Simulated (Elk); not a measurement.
# AgCl (Chlorargyrite): what the settings do to the optical spectrum, part 2 of 2

Settings are changed, step by step, from a base run on AgCl (Chlorargyrite). The cell comes from an older database entry, whose edges can differ from later determinations, mostly by under a per cent.

Elk 11.2.3 (patched build); DFT, LDA, all-electron APW+lo, Dirac cores, scalar-relativistic bands, independent-particle optical response without local fields.

So far. Step 9 (Functional TB-mBJ): ε∞ goes from 5.68 to 3.38 and the main peak, at 4.63 eV before, now lies at 10.2 eV, at 5.4 times the base run's time with the bands' step included (this step alone took 1.6 s, against 1.4 s).

The database entry behind the starting cell differs from later determinations by our own check (an axis about 1.4 % short against later determinations), so it need not match the best structure at ambient conditions.

### Step 11. Bootstrap kernel, TB-mBJ (continued)

The runs together. Im ε against photon energy; read off at these points:

| photon energy (eV) | RPA with local fields, TB-mBJ | bootstrap kernel, TB-mBJ |
| --- | --- | --- |
| 0.50 | 0.00411 | 0.00674 |
| 1.00 | 0.00848 | 0.0139 |
| 1.50 | 0.0134 | 0.0222 |
| 2.00 | 0.0193 | 0.0325 |
| 2.50 | 0.0268 | 0.0461 |
| 3.00 | 0.0372 | 0.0660 |
| 3.50 | 0.0531 | 0.0986 |
| 4.00 | 0.0817 | 0.162 |
| 4.50 | 0.154 | 0.344 |
| 5.00 | 0.703 | 1.95 |
| 5.50 | 1.28 | 3.23 |
| 6.00 | 2.23 | 5.46 |
| 6.16 | 2.88 | 6.25 |
| 6.50 | 3.74 | 5.17 |
| 7.00 | 2.80 | 3.38 |
| 7.50 | 2.14 | 2.94 |
| 8.00 | 2.53 | 3.31 |
| 8.50 | 2.12 | 2.86 |
| 8.72 | 2.59 | 3.29 |
| 9.00 | 2.26 | 3.05 |
| 9.50 | 3.15 | 3.97 |
| 9.56 | 3.24 | 3.99 |
| 10.00 | 3.49 | 3.67 |
| 10.44 | 3.58 | 3.36 |
| 10.50 | 3.54 | 3.25 |
| 11.00 | 3.16 | 2.74 |
| 11.50 | 2.22 | 1.82 |
| 12.00 | 1.79 | 1.54 |
| 12.50 | 1.79 | 1.69 |
| 13.00 | 1.86 | 1.76 |
| 13.50 | 1.83 | 1.77 |
| 14.00 | 2.15 | 1.94 |
| 14.50 | 1.77 | 1.56 |
| 15.00 | 1.56 | 1.38 |
| 15.50 | 1.46 | 1.18 |

Against “RPA with local fields, TB-mBJ”: ε∞ goes from 3.10 to 3.68 and the main peak goes from 6.48 to 6.15 eV, at about the same cost with the bands' step included (this step alone took 3.1 min, against 3.1 min).

### Step 12. Ground state with TB-mBJ and spin-orbit coupling

This step: DFT, mBJ, all-electron APW+lo, Dirac cores, scalar-relativistic bands with second-variational spin-orbit coupling, ground state (Elk 11.2.3 (patched build)).

Contents of elk.in:

```
tasks
  1
  120

xctype
  100 208 12

metagga
  .true.

nempty
  12

lorbcnd
  .true.

rgkmax
  7.0

spinorb
  .true.

cmagz
  .true.

swidth
  0.0018375

maxscl
  100

epsengy
  1e-05

sppath
  './'

avec
  0.000000000000 5.168400950851 5.168400950851
  5.168400950851 0.000000000000 5.168400950851
  5.168400950851 5.168400950851 0.000000000000

atoms
  2
  'Ag.in'
  1
  0.000000000000 0.000000000000 0.000000000000   0.000 0.000 0.000
  'Cl.in'
  1
  0.500000000000 0.500000000000 0.500000000000   0.000 0.000 0.000

ngridk
  10 10 10
```

Command:

```bash
OMP_NUM_THREADS=4 elk
```

Run time: 2.3 min. Hardware: 4 threads of Arm Neoverse V1, shared host; peak memory 0.47 GiB; 8.5 min of CPU time.

Read-outs, printed or worked out from the files:

- Fermi energy: 5.203 eV
- gap on the k-mesh: 3.017 eV
- direct gap on the mesh: 4.836 eV
- total moment: -2.82e-23 μB

With TB-mBJ and spin-orbit coupling the gap on the mesh is 3.02 eV, against 0.60 eV in the first ground state.

### Step 13. Spin-orbit coupling, TB-mBJ

Does spin-orbit coupling matter here? It needs spinor wave functions, so it costs several times more.

This step: DFT, mBJ, all-electron APW+lo, Dirac cores, scalar-relativistic bands with second-variational spin-orbit coupling, independent-particle optical response without local fields (Elk 11.2.3 (patched build)).

elk.in, as its differences from that of step 12:

```diff
@@ -1,4 +1,6 @@
 tasks
-  1
-  120
+  121
+
+optcomp
+  1 1
 
@@ -26,9 +28,7 @@
 swidth
-  0.0018375
+  0.0055124
 
-maxscl
-  100
-
-epsengy
-  1e-05
+wplot
+  400 100 0
+  0.0 0.58799
```

Command:

```bash
OMP_NUM_THREADS=4 elk
```

Elapsed: 5.1 s, on 4 threads; peak memory 0.05 GiB; 20 s of CPU time.

Numbers from this step:

- electronic dielectric constant ε∞, mean over x, y and z (by symmetry where fewer were run): 3.385
- main peak of Im epsilon, first axis: 10.42 eV

TB-mBJ gaps from this build of Elk lie 0.1 to 0.25 eV off published all-electron values in test cases.

The runs together. Table of Im ε by photon energy; read off at these points:

| photon energy (eV) | functional TB-mBJ | spin-orbit coupling, TB-mBJ |
| --- | --- | --- |
| 0.00 | 0 | 0 |
| 0.50 | 0.00454 | 0.00456 |
| 1.00 | 0.00935 | 0.00939 |
| 1.50 | 0.0147 | 0.0148 |
| 2.00 | 0.0211 | 0.0212 |
| 2.50 | 0.0292 | 0.0294 |
| 3.00 | 0.0402 | 0.0406 |
| 3.50 | 0.0568 | 0.0575 |
| 4.00 | 0.0859 | 0.0876 |
| 4.50 | 0.157 | 0.165 |
| 5.00 | 0.680 | 0.711 |
| 5.50 | 1.24 | 1.25 |
| 6.00 | 2.25 | 2.40 |
| 6.50 | 3.87 | 3.65 |
| 7.00 | 2.99 | 2.98 |
| 7.50 | 2.34 | 2.29 |
| 8.00 | 2.93 | 3.07 |
| 8.50 | 2.45 | 2.49 |
| 9.00 | 2.77 | 2.79 |
| 9.50 | 4.09 | 4.11 |
| 10.00 | 4.62 | 4.62 |
| 10.16 | 4.67 | 4.62 |
| 10.40 | 4.53 | 4.68 |
| 10.50 | 4.44 | 4.54 |
| 11.00 | 4.05 | 3.78 |
| 11.50 | 2.78 | 2.98 |
| 12.00 | 2.56 | 2.57 |
| 12.40 | 3.05 | 3.01 |
| 12.50 | 2.97 | 3.00 |
| 13.00 | 2.86 | 2.89 |
| 13.50 | 2.85 | 2.82 |
| 14.00 | 2.34 | 2.35 |
| 14.50 | 1.85 | 1.82 |
| 15.00 | 1.58 | 1.58 |
| 15.50 | 1.23 | 1.21 |

Against “functional TB-mBJ”: ε∞ stays at 3.38 and the main peak goes from 10.2 to 10.4 eV, at 3.3 times that run's time with the bands' step included (this step alone took 5.1 s, against 1.6 s).

### Step 14. Runs side by side

Times include the step that made the bands; memory is that of the last step alone.

Times are for 4 threads of Arm Neoverse V1, shared host. Results by setting:

| no. | run | electronic dielectric constant ε∞, mean over x, y and z (by symmetry where fewer were run) | main peak of Im epsilon, first axis (eV) | time | memory (GiB) |
| --- | --- | --- | --- | --- | --- |
| 1 | independent particles | 5.683 | 4.625 | 8 s | 0.03 |
| 2 | RPA with local fields | 5.379 | 4.627 | 1.9 min | 0.05 |
| 3 | bootstrap kernel | 6.117 | 4.344 | 1.9 min | 0.05 |
| 4 | functional PBE | 5.243 | 4.809 | 11 s | 0.03 |
| 5 | functional TB-mBJ | 3.382 | 10.16 | 43 s | 0.05 |
| 6 | RPA with local fields, TB-mBJ | 3.103 | 6.480 | 3.8 min | 0.1 |
| 7 | bootstrap kernel, TB-mBJ | 3.678 | 6.148 | 3.8 min | 0.1 |
| 8 | spin-orbit coupling, TB-mBJ | 3.385 | 10.42 | 2.4 min | 0.05 |

### Step 15. Outcome

- electronic dielectric constant ε∞, mean over x, y and z (by symmetry where fewer were run) (independent particles): 5.68
- main peak of Im epsilon, first axis: 4.63 eV

**Reading.** ε∞ moves most in “RPA with local fields, TB-mBJ” (-45 %), “functional TB-mBJ” (-40 %) and “bootstrap kernel, TB-mBJ, local fields included” (-35 %). It changes by under 1 % in “spin-orbit coupling, TB-mBJ, against functional TB-mBJ”. On the mesh the gap is 0.60 eV and the least direct gap 3.01 eV, so on this mesh the band edges lie at different points. With PBE the gap on the mesh is 0.88 eV, against 0.60 eV in the first ground state. With TB-mBJ the gap on the mesh is 3.07 eV, against 0.60 eV in the first ground state. With TB-mBJ and spin-orbit coupling the gap on the mesh is 3.02 eV, against 0.60 eV in the first ground state. Across the runs of step 14 the electronic dielectric constant ε∞, mean over x, y and z (by symmetry where fewer were run) runs from 3.10 (RPA with local fields, TB-mBJ) to 6.12 (bootstrap kernel), while the wall time spans a factor of 29. In the base spectrum excitons and phonon-assisted transitions are missing, and so are local fields; LDA gaps are as a rule too small, which pulls the onset down and ε∞ up. Long-range and bootstrap kernels model the attraction of electron and hole only roughly. The sum runs over mesh points, so small or evenly spaced maxima can still be ripples of the mesh.

[Machine, clock and banner lines and Python warnings are left out of the logs.]

[Logs are printed without paths, hosts, clocks, repeated set-up lines and the standing remarks that a program may print on its own settings, such as how far it seeks lower states.]

[Hosts, paths, dates, database ids (printed as entryN), source tags and the programs' standing remarks are cut or masked in the printed files.]
